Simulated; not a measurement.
## Formation energy and levels of the substitutional impurity Au_C in C (Fd-3m)

Charge states of Au_C in C (Fd-3m), set against the band edges. Model: a cell of 128 host atoms with 1 C taken out and 1 Au put in.

Program: an electronic-structure code. Level of theory: place-levels on PBEsol runs: charge-transition levels and formation energies with image-charge correction and potential alignment at the atomic sites; PAW set soft_1. Results are calculated unless marked as measured.

Experimental background.

For C, diamond (bulk crystal), “Enhanced Electron Emission Performance and Air‐Surface Stability in ScO‐Terminated Diamond for Thermionic Energy Converters” (2024, pmc:11600692) quotes earlier work: band gap (experimental band gap used as input) 5.47 eV [Literature experimental gap used as input, no source or temperature given; indirect gap …].

### Step 1. Set-up

The cell holds 128 atoms: 127 C and 1 Au. Cell: a = 10.052 Å, b = 10.052 Å, c = 10.052 Å, α = 60.0°, β = 60.0°, γ = 60.0°. It derives from C (space group Fd-3m). Nearest the centre at fractional (0.500, 0.500, 0.500): Au85 at 0.00 Å, C86 at 1.54 Å, C54 at 1.54 Å, C78 at 1.54 Å, C84 at 1.54 Å, C53 at 2.51 Å, C55 at 2.51 Å, C83 at 2.51 Å.

Known beforehand: the electronic dielectric constant, 5.87, and the static one, 5.87, from a response run on this crystal (DFPT, PBEsol) at that run's own cell.

The cell's shortest repeat is 10.1 Å.

### Step 2. The runs of each charge state

A transition level is the Fermi level at which two charge states cost the same, so each charge needs its own total energy, at its own relaxed structure.

Each atom starts 0.05 Å or so off its site in a random direction: a symmetric start keeps its symmetry, and would miss off-centre moves and Jahn–Teller distortions. Forces are taken at one point at (¼, ¼, ¼). The cell holds 1 electron more than the neutral one, with a uniform background that keeps it neutral on the whole.

The sampling was tested on the host first: at the k-points planned (1x1x1 shifted 0.25 0.25 0.25) its energy lies 0.034 eV an atom from the dense-mesh value, so the final energies take a denser sampling.

One of the inputs; charge, spin and start change from state to state.

The input, qm1.relax/input.yaml:

```yaml
crystal:
  lattice:
    - [0.0, 1.77688093, 1.77688093]
    - [1.77688093, 0.0, 1.77688093]
    - [1.77688093, 1.77688093, 0.0]
  atoms:
    - { symbol: C, position: [0.0, 0.0, 0.0] }
    - { symbol: C, position: [0.25, 0.25, 0.25] }
  supercell: [4, 4, 4]
  defects: [{ substitution: { at: 84, symbol: Au } }]
total_charge: -1
basis:
  ecutwfc: 420
  xc_grid: 2
hamiltonian:
  xc: pbesol
  pseudopotentials: { kind: paw, paw: { folder: soft_1 }, xc_functional: pbe }
kpoints:
  mp_grid: { grid: [1, 1, 1], shift: [0.25, 0.25, 0.25] }
scf:
  occupations: { method: fixed }
  max_iter: 80
output:
  forces: true
  charged_corrections: { epsilon: 5.87, static_epsilon: 5.87 }
relax:
  f_tol: 0.02
  max_steps: 80
  random_displacement: { amplitude: 0.05, seed: 7937 }
checkpoint:
  write: "../qm1.relax.run"
  compress: false
  write_wavefunctions: true
  write_every: 100000
```

Run with:

```bash
$ dft run input.yaml --threads 4 --pin off --max-ram 7536MiB --backend cpu --events-out ev --progress --plain --runs-dir out
```

The relaxed structure is kept and the sampling changed to a 2×2×2 shifted mesh.

The run of this state that the levels use, under PBEsol:

The input, qm1.point/input.yaml:

```yaml
crystal:
  checkpoint: "../qm1.relax.run"
  host: checkpoint
total_charge: -1
basis:
  ecutwfc: 420
  xc_grid: 2
hamiltonian:
  xc: pbesol
  pseudopotentials: { kind: paw, paw: { folder: soft_1 }, xc_functional: pbe }
kpoints:
  mp_grid: { grid: [2, 2, 2], shift: [0.5, 0.5, 0.5] }
scf:
  occupations: { method: fermi_dirac, width: 0.01 }
  max_iter: 80
output:
  forces: true
  eigenvalues: true
  charged_corrections:
    epsilon: 5.87
    static_epsilon: 5.87
    defect_position: [0.5, 0.5, 0.5]
  eigenstates: { localisation: true }
  populations: true
  band_densities: [{ bands: [v1, v1] }, { bands: [c1, c1] }]
  write_density: true
  write_potential: true
  volumetric_format: npy
checkpoint:
  read: "../qm1.relax.run"
  write: "../qm1.point.run"
  compress: false
  write_wavefunctions: false
  write_every: 100000
```

Relaxations under PBEsol at one point at (¼, ¼, ¼); times on 4 threads of Intel Xeon Platinum 8488C (Sapphire Rapids), shared host:

| charge | moment (μB) | occupations | outcome | steps | largest displacement against the far atoms (Å) | time |
| --- | --- | --- | --- | --- | --- | --- |
| −1 | 0 | fixed | converged | 11 | 0.38 | 87 s |
| 0 | 1 | fixed | converged | 13 | 0.41 | 4.6 min |
| +1 | 0 | fixed | converged | 9 | 0.42 | 78 s |
| −1 | 2 | fixed | converged | 10 | 0.42 | 2.9 min |
| +1 | 2 | fixed | converged | 14 | 0.38 | 3.5 min |

Single points under PBEsol at a 2×2×2 shifted mesh; times on 4 threads of Intel Xeon Platinum 8488C (Sapphire Rapids), shared host:

| charge | moment (μB) | occupations | outcome | time |
| --- | --- | --- | --- | --- |
| −1 | 0 | fermi-dirac | converged | 58 s |
| 0 | 1 | fermi-dirac | converged | 2.7 min |
| +1 | 0 | fermi-dirac | converged | 56 s |
| −1 | 2 | fermi-dirac | converged | 2.7 min |
| +1 | 2 | fermi-dirac | converged | 2.2 min |

Distances (Å) from Au85 to the nearest atoms after relaxation with PBEsol:

| charge | moment (μB) | 1. | 2. | 3. | 4. | 5. | 6. |
| --- | --- | --- | --- | --- | --- | --- | --- |
| −1 | 0 | C 1.89 | C 1.89 | C 1.90 | C 1.90 | C 2.54 | C 2.54 |
| −1 | 2 | C 1.89 | C 1.90 | C 1.90 | C 1.90 | C 2.53 | C 2.53 |
| 0 | 1 | C 1.87 | C 1.87 | C 1.91 | C 1.91 | C 2.48 | C 2.49 |
| +1 | 0 | C 1.87 | C 1.88 | C 1.89 | C 1.90 | C 2.45 | C 2.52 |
| +1 | 2 | C 1.89 | C 1.89 | C 1.89 | C 1.90 | C 2.52 | C 2.52 |

### Step 3. Placing the levels, PBEsol

A charged cell interacts with its images and the background, and its potential has another zero than the host's. place-levels removes the first by a point-charge model, screened by the static dielectric constant since the ions have relaxed around the charge, and the second by comparing potentials at atoms far from the defect.

The host is a run of the defect-free crystal in the same cutoffs, grids and k-points, so that basis and sampling errors cancel in part in the differences. The host is run in a cell of 2 atoms on a matching mesh. Its band edges are searched through the zone by a band path, so the gap is smaller than, or equal to, that on the mesh. Chemical potentials are energies per atom of C (diamond) and Au (fcc), run with the same functional and cutoff. Carbon is taken as diamond, which semilocal functionals can put about 0.1 eV an atom over graphite.

The input, levels.point.yaml:

```yaml
host:
  run: host.point.run
states: [qm1.point.run, q0_M1.point.run, qp1.point.run, qm1_M2.point.run, qp1_M2.point.run]
geometry_from:
  qm1.point.run: qm1.relax.run
  q0_M1.point.run: q0_M1.relax.run
  qp1.point.run: qp1.relax.run
  qm1_M2.point.run: qm1_M2.relax.run
  qp1_M2.point.run: qp1_M2.relax.run
  host.point.run: host.relax.run
chemical_potentials:
  C:
    energy: -246.668769
    dataset: "<sha256 of the dataset>"
  Au:
    energy: -13008.841275
    dataset: "<sha256 of the dataset>"
epsilon: 5.87
static_epsilon: 5.87
vertical:
  - { from: qm1.point.run, to: qm1.point_neutral.run }
  - { from: qp1.point.run, to: qp1.point_neutral.run }
  - { from: qm1_M2.point.run, to: qm1_M2.point_neutral.run }
  - { from: qp1_M2.point.run, to: qp1_M2.point_neutral.run }
```

Run with:

```bash
$ dft place-levels levels.point.yaml -- --threads 4 --pin off --max-ram 7536MiB
```

Numbers of over 12 decimals in the logs are rounded to 6 here.

What it wrote:

```text
[... repeated set-up lines and file paths are left out, and long positions are rounded to six places ...]
(+1/0) 1.464 eV above the valence edge, 2.555 eV under the conduction edge
(0/-1) 2.709 eV above the valence edge, 1.310 eV under the conduction edge
formation energy of charge +1: +13.988 eV with the Fermi level at the valence edge
formation energy of charge 0: +15.452 eV with the Fermi level at the valence edge
formation energy of charge -1: +18.161 eV with the Fermi level at the valence edge
vertical -1 to 0: no energy, since no alignment is typed
  the change from vertical[0].from (qm1.point.run) to vertical[0].to (qm1.point_neutral.run): by its potential at epsilon 5.87 it stands at 0.519 0.524 0.519, with an rms radius of about 2.1 Å (1.3 1.2 1.3 Å across the planes of the cell's vectors); [...]
vertical +1 to 0: no energy, since no alignment is typed
  the change from vertical[1].from (qp1.point.run) to vertical[1].to (qp1.point_neutral.run): by its potential at epsilon 5.87 it stands at 0.529 0.526 0.527, with an rms radius of about 2.1 Å (1.3 1.2 1.2 Å across the planes of the cell's vectors); [...]
vertical -1 to 0: no energy, since no alignment is typed
  the change from vertical[2].from (qm1_M2.point.run) to vertical[2].to (qm1_M2.point_neutral.run): by its potential at epsilon 5.87 it stands at 0.518 0.520 0.520, with an rms radius of about 2.2 Å (1.3 1.3 1.3 Å across the planes of the cell's vectors); [...]
vertical +1 to 0: no energy, since no alignment is typed
  the change from vertical[3].from (qp1_M2.point.run) to vertical[3].to (qp1_M2.point_neutral.run): by its potential at epsilon 5.87 it stands at 0.526 0.515 0.513, with an rms radius of about 2.3 Å (1.2 1.4 1.4 Å across the planes of the cell's vectors); [...]
  edges by pbesol, gap 4.020 eV; the host is sampled to repeats of 20.10 Å
  the defect's cells are sampled to repeats of 20.10 Å, like sampling
  charge +1: -44335.3209 eV with its correction of +0.787 eV, at epsilon 5.87, aligned at sites: +0.3918 eV, mean over 41 atomic sites at or beyond 5.03 Å from the defect at [0.5000, 0.5000, 0.5000], with +0.000000 for the charge's moments and without [...]
  charge 0: +0.000 eV for its dipole among its images, +0.000 omitted
  states[1] (q0_M1.point.run): levels filled in part (TS 0.003 eV): its energy is of no whole electron's
  charge -1: -44304.0793 eV with its correction of -0.080 eV, at epsilon 5.87, aligned at sites: +0.4755 eV, mean over 41 atomic sites at or beyond 5.03 Å from the defect at [0.5000, 0.5000, 0.5000], with +0.000000 for the charge's moments and without [...]
  states[0] (qm1.point.run): levels filled in part (TS 0.005 eV): its energy is of no whole electron's
  charge +1: states[2] (qp1.point.run) stands 0.015 eV higher, with a moment of 0.00 μB against 2.00
  charge -1: states[3] (qm1_M2.point.run) stands 0.017 eV higher, with a moment of 2.00 μB against 0.00
  of states[4] (qp1_M2.point.run): how wide its charge is, is not read beside other atoms or cores, and a band state would take no correction. [...]
  of states[1] (q0_M1.point.run): its moments are held at its close (magnetization.spin_locking), by a field of 0.010 eV a Bohr magneton, and its energy and levels are of the state that this holds: a run that lets them go can end lower
  of states[0] (qm1.point.run): its alignment with the host at atomic sites is doubtful: the mean over the far sites moves by +0.0675 eV from their farther parts to their nearer, more than 0.05 eV. [...]
  of states[3] (qm1_M2.point.run): how wide its charge is, is not read beside other atoms or cores, and a band state would take no correction. [...]
  vertical[0].from (qm1.point.run): levels filled in part (TS 0.005 eV): its energy is of no whole electron's
  vertical[0].to (qm1.point_neutral.run): levels filled in part (TS 0.003 eV): its energy is of no whole electron's
  of vertical[0].to (qm1.point_neutral.run): its moments are held at its close (magnetization.spin_locking), by a field of 0.019 eV a Bohr magneton, and its energy and levels are of the state that this holds: a run that lets them go can end lower
  vertical[1].to (qp1.point_neutral.run): levels filled in part (TS 0.004 eV): its energy is of no whole electron's
  of vertical[1].to (qp1.point_neutral.run): its moments are held at its close (magnetization.spin_locking), by a field of 0.045 eV a Bohr magneton, and its energy and levels are of the state that this holds: a run that lets them go can end lower
  vertical[2].to (qm1_M2.point_neutral.run): levels filled in part (TS 0.006 eV): its energy is of no whole electron's
  of vertical[2].to (qm1_M2.point_neutral.run): it set out from the moments of a save, which an earlier run chose (saved_moments_taken); [...]
  vertical[3].to (qp1_M2.point_neutral.run): levels filled in part (TS 0.004 eV): its energy is of no whole electron's
  of vertical[3].to (qp1_M2.point_neutral.run): it set out from the moments of a save, which an earlier run chose (saved_moments_taken)
```

The job ended after 0.84 s (4 threads of Intel Xeon Platinum 8488C (Sapphire Rapids), shared host).

Levels between the charges placed, in eV above the valence top:

|  | gap (eV) | (+1/0) | (0/−1) |
| --- | --- | --- | --- |
| PBEsol | 4.02 | 1.46 | 2.71 |

Corrections by state:

| charge | moment (μB) | image terms and alignment (eV) | band filling (eV) | ε used | over the lowest of its charge, as the program ranks them, band filling apart (eV) |
| --- | --- | --- | --- | --- | --- |
| +1 | 2.0 | 0.787 | - | 5.87 | 0.000 |
| 0 | 1.0 | 0.000 | - | - | 0.000 |
| −1 | 0.0 | -0.080 | - | 5.87 | 0.000 |
| +1 | 0.0 | 0.786 | - | 5.87 | 0.015 |
| −1 | 2.0 | -0.082 | - | 5.87 | 0.017 |

The charged structures listed were also run neutral, and place-levels reads from each pair, by the potential or the spins, how wide the charge is by which they differ; that can be the carrier of either run.

| charge | rms radius (Å) | spread where it is widest against the cell (Å) | wide from (Å) | reading |
| --- | --- | --- | --- | --- |
| +1 | 2.3 | 1.38 | 1.42 | narrow |
| −1 | 2.1 | 1.25 | 1.42 | narrow |

The neutral runs of these pairs need not share the spin of the lowest neutral state, and very wide values only mean spread over the cell.

From the program's caveats on the states, each cut to its opening words:

- charge +1 (2 μB), −1 (2 μB): how wide its charge is, is not read beside other atoms or cores, and a band state would take no correction
- charge 0 (1 μB): its moments are held at its close (magnetization.spin_locking), by a field of 0.010 eV a Bohr magneton, and its energy and levels are of the state that this [...]
- charge −1: its alignment with the host at atomic sites is doubtful: the mean over the far sites moves by +0.0675 eV from their farther parts to their nearer, more than [...]
- charge −1 (2 μB): its alignment with the host at atomic sites is doubtful: the mean over the far sites moves by +0.0681 eV from their farther parts to their nearer, more than [...]

Chemical potentials of the elements' reference phases, run alike. Formation energies (elemental references), with the Fermi level at the valence top and at the conduction bottom (gap 4.02 eV):

| charge | at valence top (eV) | at conduction bottom (eV) | correction included (eV) |
| --- | --- | --- | --- |
| +1 | 13.99 | 18.01 | 0.79 |
| 0 | 15.45 | 15.45 | 0.00 |
| −1 | 18.16 | 14.14 | -0.08 |

```csv
Fermi level (eV),lowest formation energy (eV)
0.00,13.99
0.37,14.35
0.73,14.72
1.10,15.08
1.46,15.45
1.83,15.45
2.19,15.45
2.56,15.45
2.92,15.24
3.29,14.87
3.65,14.51
4.02,14.14
```

### Step 4. The same at the relaxations' own k-points

The relaxations' own energies give the levels at their sampling, for comparison.

The input, levels.relax_mesh.yaml:

```yaml
host:
  run: host.relax.run
states: [qm1.relax.run, q0_M1.relax.run, qp1.relax.run, qm1_M2.relax.run, qp1_M2.relax.run]
chemical_potentials:
  C:
    energy: -246.668769
    dataset: "<sha256 of the dataset>"
  Au:
    energy: -13008.841275
    dataset: "<sha256 of the dataset>"
```

Run with:

```bash
$ dft place-levels levels.relax_mesh.yaml -- --threads 4 --pin off --max-ram 7536MiB
```

What it wrote:

```text
(+1/0) 1.582 eV above the valence edge, 2.429 eV under the conduction edge
(0/-1) 2.777 eV above the valence edge, 1.233 eV under the conduction edge
formation energy of charge +1: +13.264 eV with the Fermi level at the valence edge
formation energy of charge 0: +14.846 eV with the Fermi level at the valence edge
formation energy of charge -1: +17.624 eV with the Fermi level at the valence edge
  edges by pbesol, gap 4.011 eV; the host is sampled to repeats of 10.05 Å
[... the lines on each state left out ...]
```

The job ended after 0.23 s (4 threads).

Levels between neighbouring charges, in eV above the valence top:

|  | gap (eV) | (+1/0) | (0/−1) |
| --- | --- | --- | --- |
| one point at (¼, ¼, ¼) | 4.01 | 1.58 | 2.78 |
| a 2×2×2 shifted mesh | 4.02 | 1.46 | 2.71 |

Going from one point at (¼, ¼, ¼) to a 2×2×2 shifted mesh moves the levels that carry no band-filling term by up to 0.12 eV and formation energies against the elements by up to 0.72 eV.

### Step 5. Outcome

```json
{
  "gap of the host": "4.02 eV (PBEsol)",
  "level (plus 1/0)": "1.46 eV above the valence top",
  "level (0/minus 1)": "2.71 eV above the valence top",
  "lowest of the charges placed, just above the valence top (0.02 eV)": "+1",
  "lowest of the charges placed, just below the conduction bottom (0.02 eV)": "−1",
  "lowest formation energy at mid-gap of the charges run, elemental references": "15.45 eV",
  "standing of these levels": "doubtful, see below"
}
```

In words: Of the charges placed (−1, 0 and +1), the lowest changes at 1.46 eV (+1/0) and 2.71 eV (0/−1) above the valence top, in a gap of 4.02 eV. A neutral run at a charged structure lies 0.03 eV below the neutral state placed. Unless it holds a band carrier, charge 0 isn't at its lowest here, and with that energy the steps would read (+1/0) 1.44 eV and (0/−1) 2.74 eV, which can change which charges are lowest. Charges above +1 and below −1 were not placed, so these runs say nothing of levels that involve them. States placed: +1 at 2 μB and 0 μB; 0 at 1 μB; −1 at 0 μB and 2 μB. Other spin states or structures, where not listed, weren't placed. Au is taken at its element; compounds, which aren't counted here, bound the chemical potentials and would shift these formation energies. Going from one point at (¼, ¼, ¼) to a 2×2×2 shifted mesh moves the levels that carry no band-filling term by up to 0.12 eV and formation energies against the elements by up to 0.72 eV. The program doubts the alignment of potentials for at least one state, a sign that the cell is small. Keep in mind: PBEsol makes the gap too small and tends to spread out bound carriers; spin–orbit coupling, which can matter with heavy atoms, is left out; force components of up to 0.56 eV/Å remain in a run at the final settings.

Computed beside measured:

| quantity | measured | PBEsol |
| --- | --- | --- |
| band gap (least gap of the host) (eV) | 5.47 | 4.02 (-1.45 eV) |

Measured values from pmc:11600692 (2024).

**Verdict.** The band gap is off by -1.45 eV: a clear miss. Local and semilocal functionals usually give gaps below the measured ones. Zero-point and thermal motion shift the measured gap.

[Logs are printed without paths, hosts, clocks, repeated set-up lines and the standing remarks that a program may print on its own settings, such as how far it seeks lower states.]

[Hosts, paths, dates, database ids (printed as entryN), source tags and the programs' standing remarks are cut or masked in the printed files.]

[Where a table of states has a column of steps, it counts the stored structures, which are thinned; the runs took as many ionic steps or more.]

[A defect's name tells the site on which it was built; relaxed atoms can leave that site.]

[For some hosts the program warned that the k-mesh of the response run may be too coarse for force constants and the static dielectric constant; such warnings are not shown here.]
